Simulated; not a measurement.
# CoTe: which magnetic order is lowest, part 2 of 2

Wanted: the moments of CoTe and the energy of each order that was tried.

Plane-wave spin-polarised DFT; first run at PBEsol with U = 3.5 eV on Co d; each input names its own settings.

So far, largest site moment (μB): step 2 (run 1 (ferro ++)) 1.38; step 3 (start 2: antiferro +−) 1.32; step 4 (order 3, typed as antiferro q=(0,1/2,0) +−−+) 1.43; step 5 (run 4 (antiferro q=(0,1/2,0) +−+−)) 1.42.

The database entry behind the starting cell differs from later determinations by our own check (0.1 to 0.3 % short, probably kX units), so it need not match the best structure at ambient conditions.

## (6) Run 5 (antiferro q=(0,1/2,1/2) +−+−)

Level of this step: PBEsol with U = 3.5 eV on Co d; plane-wave spin-polarised DFT, collinear, default PAW files, self-consistent single point.

The density is converged from the given moments; the state reached depends on that start.

The cell is doubled to 8 atoms to hold this order.

This run holds the same structure in another cell (c 5.360 → 6.620 Å, α 90.0 → 54.1°, β 90.0 → 107.1°).

File input.yaml:

```yaml
crystal:
  lattice:
    - [3.886, 0.0, 0.0]
    - [-3.886, 6.7307494382, 0.0]
    - [-1.943, 3.3653747191, 5.36]
  atoms:
    - { symbol: Co, position: [0.0, 0.0, 0.0], spin: 3.0 }
    - { symbol: Co, position: [0.0, 0.5, 0.0], spin: -3.0 }
    - { symbol: Co, position: [0.0, 0.75, 0.5], spin: 3.0 }
    - { symbol: Co, position: [0.0, 0.25, 0.5], spin: -3.0 }
    - { symbol: Te, position: [0.3333333333, 0.2083333333, 0.25] }
    - { symbol: Te, position: [0.3333333333, 0.7083333333, 0.25] }
    - { symbol: Te, position: [0.6666666667, 0.7916666666, 0.75] }
    - { symbol: Te, position: [0.6666666667, 0.2916666666, 0.75] }
magnetization:
  spin_polarized: true
kpoints:
  mp_grid: { grid: [10, 5, 10] }
hamiltonian:
  xc: pbesol
  hubbard: { sites: [{ species: Co, l: d, u_eff: 3.5 }] }
scf:
  occupations: { method: fermi_dirac, width: 0.1 }
  lower_state_search: "off"
checkpoint:
  write: ground.run
  compress: false
  write_wavefunctions: false
  write_every: 100000
```

Run with:

```
$ dft run input.yaml --threads 4 --pin off --max-ram 8192MiB --backend cpu --events-out ev --progress --plain --runs-dir out
```

Numbers of over 12 decimals in the logs are rounded to 6 here.

Output:

```text
[...]
Crystal: 8 atoms, lattice volume = 140.195 Å³
Basis set: ecut = 420 eV, 2745 PW (Γ)
Bands: 87, of which v1, the nominal top of the filled ones, is band 66 counted from 1 (65 counted from 0)
Symmetry: 4 space group operations
[...]
k-points: 93 of 500 (time reversal used)
[...]
Starting moments: Σ|m| = 12 μB on 4 of 8 sites
[...]
Free energy (F): -47970.773960 eV
[...]
Internal energy: -47970.673636 eV  (E = F + TS)
E sigma→0 (E₀):  -47970.723798 eV
Entropy (-TS):   -0.100324 eV (-12.541 meV/atom)
Fermi energy:    15.311575 eV
[...]
Occupation matrices written to <dir>
[key lines of the parts left out:]
SCF converged after 16 iterations
Magnetization: 0.0000 μB (66.0000 up, 66.0000 down)
```

It took 50 s on 4 threads of Arm Neoverse V2, shared host; peak memory 1.7 GiB; 3.3 min of CPU time.

The run ends antiferromagnetic, with moments up to 1.43 μB, 32.2 meV an atom above the first run in free energy.

## (7) Order 6, typed as antiferro q=(0,0,1/2) +−+−

The cell is doubled to 8 atoms to hold this order.

This run holds the same structure in another cell (b 7.772 → 3.886 Å, c 6.620 → 10.720 Å, α 54.1 → 90.0°, β 107.1 → 90.0°).

input.yaml, the sections that differ from step 6:

```yaml
crystal:
  lattice:
    - [3.886, 0.0, 0.0]
    - [-1.943, 3.3653747191, 0.0]
    - [0.0, 0.0, 10.72]
  atoms:
    - { symbol: Co, position: [0.0, 0.0, 0.0], spin: 3.0 }
    - { symbol: Co, position: [0.0, 0.0, 0.5], spin: -3.0 }
    - { symbol: Co, position: [0.0, 0.0, 0.25], spin: 3.0 }
    - { symbol: Co, position: [0.0, 0.0, 0.75], spin: -3.0 }
    - { symbol: Te, position: [0.3333333333, 0.6666666667, 0.125] }
    - { symbol: Te, position: [0.3333333333, 0.6666666667, 0.625] }
    - { symbol: Te, position: [0.6666666667, 0.3333333333, 0.375] }
    - { symbol: Te, position: [0.6666666667, 0.3333333333, 0.875] }
kpoints:
  mp_grid: { grid: [8, 8, 3] }
# magnetization, hamiltonian, scf, checkpoint: as in step 6
```

Output:

```text
[...]
Crystal: 8 atoms, lattice volume = 140.195 Å³
Basis set: ecut = 420 eV, 2783 PW (Γ)
Bands: 87, of which v1, the nominal top of the filled ones, is band 66 counted from 1 (65 counted from 0)
Symmetry: 12 space group operations
[...]
k-points: 20 of 192 (time reversal used)
[...]
Starting moments: Σ|m| = 12 μB on 4 of 8 sites
[...]
Free energy (F): -47970.630574 eV
[...]
Internal energy: -47970.527895 eV  (E = F + TS)
E sigma→0 (E₀):  -47970.579234 eV
Entropy (-TS):   -0.102679 eV (-12.835 meV/atom)
Fermi energy:    15.474680 eV
[...]
Occupation matrices written to <dir>
[key lines of the parts left out:]
SCF converged after 14 iterations
Magnetization: 0.0000 μB (66.0000 up, 66.0000 down)
```

Run time: 9.5 s. Hardware: 4 threads; peak memory 0.78 GiB; 36 s of CPU time.

The run ends antiferromagnetic, with moments up to 1.35 μB, 50.1 meV an atom above the first run in free energy.

## (8) Ranking

Lowest of the starts tried; no proof of the ground state. Ranking, by row:

```csv
typed order,final state,order kept,energy over the lowest (meV an atom),energy (meV a magnetic atom),largest moment (μB),net moment (μB a cell),atoms
ferro ++,ferromagnetic,yes,0,0,1.377,2.298,4
"antiferro q=(0,1/2,0) +--+",antiferromagnetic,yes,11.95,23.9,1.429,0,8
"antiferro q=(0,1/2,1/2) +-+-",antiferromagnetic,yes,32.18,64.37,1.427,0,8
"antiferro q=(0,0,1/2) +-+-",antiferromagnetic,yes,50.11,100.2,1.354,0,8
"antiferro q=(0,1/2,0) +-+-",antiferromagnetic,yes,71.06,142.1,1.425,0,8
antiferro +-,antiferromagnetic,yes,100.8,201.6,1.318,0,4
```

## (9) Against a Heisenberg model

Couplings from a run on the lowest state (constrained moments), the nearest shells, then any above a tenth of the largest J:

```csv
pair,distance (Å),mean J (meV),range within the shell (meV)
Co–Co,2.68,-2.08,0
Co–Co,3.89,-2.87,0
Co–Co,4.72,7.61,0
Co–Co,5.36,-0.795,0
Co–Co,6.62,-0.787,0
Co–Co,6.73,-0.102,0
Co–Co,7.24,-0.277,0
Co–Co,7.77,-0.265,0
Co–Co,8.60,1.28,1.6
```

With E = −Σ J e·e over ordered pairs, summed pair by pair out to 11.40 Å, the orders cost (meV a magnetic atom):

```csv
typed order,self-consistent,from the couplings
ferro ++,0.0,0.0
"antiferro q=(0,1/2,0) +--+",23.9,39.0
"antiferro q=(0,1/2,1/2) +-+-",64.4,67.1
"antiferro q=(0,0,1/2) +-+-",100.2,98.4
"antiferro q=(0,1/2,0) +-+-",142.1,101.7
antiferro +-,201.6,171.7
```

## (10) Summary of results

| Quantity | Value |
| --- | --- |
| lowest state found | ferromagnetic (typed ferro ++) |
| largest site moment in that state | 1.38 μB |
| net moment a cell in that state | 2.3 μB |
| next state | antiferromagnetic, 23.9 meV a magnetic atom higher |

In words: Of the runs that finished, the ferromagnetic state from the start «ferro ++» lies lowest, with moments up to 1.38 μB, 24 meV a magnetic atom below the next, an antiferromagnetic state. The couplings rank the orders as the self-consistent runs do; the largest miss is 40.4 meV, on an order at 142 meV.

**Limits.** The k meshes of the cells are not all equivalent, which blurs small differences. Only free energies at a smearing of 0.1 eV are compared; with states at the Fermi level the differences shift at zero width. Only 6 distinct end states were reached, which is no proof of the ground state: further patterns and wavevectors are not in the ranking. The cell is a database entry; whether it is the phase that this substance takes at low temperature was not checked, so the results belong to this structure alone. The program's own search for lower states was off in the run that this rests on. This state has no gap, for one spin at least. Whether the real crystal is a metal was not checked: correlation or a distortion that this level or cell lacks can open a gap in such compounds, and a U can create order in a metal.

[Logs and program files are shortened in this print: banners, set-up blocks, solver, clock and traceback lines can be left out without a mark of their own.]

[Logs are printed without paths, hosts, clocks, repeated set-up lines and the standing remarks that a program may print on its own settings, such as how far it seeks lower states.]

[Hosts, paths, dates, database ids (printed as entryN), source tags and the programs' standing remarks are cut or masked in the printed files.]

[Where a cell is said to come from a database of computed structures, the database is the Materials Project.]
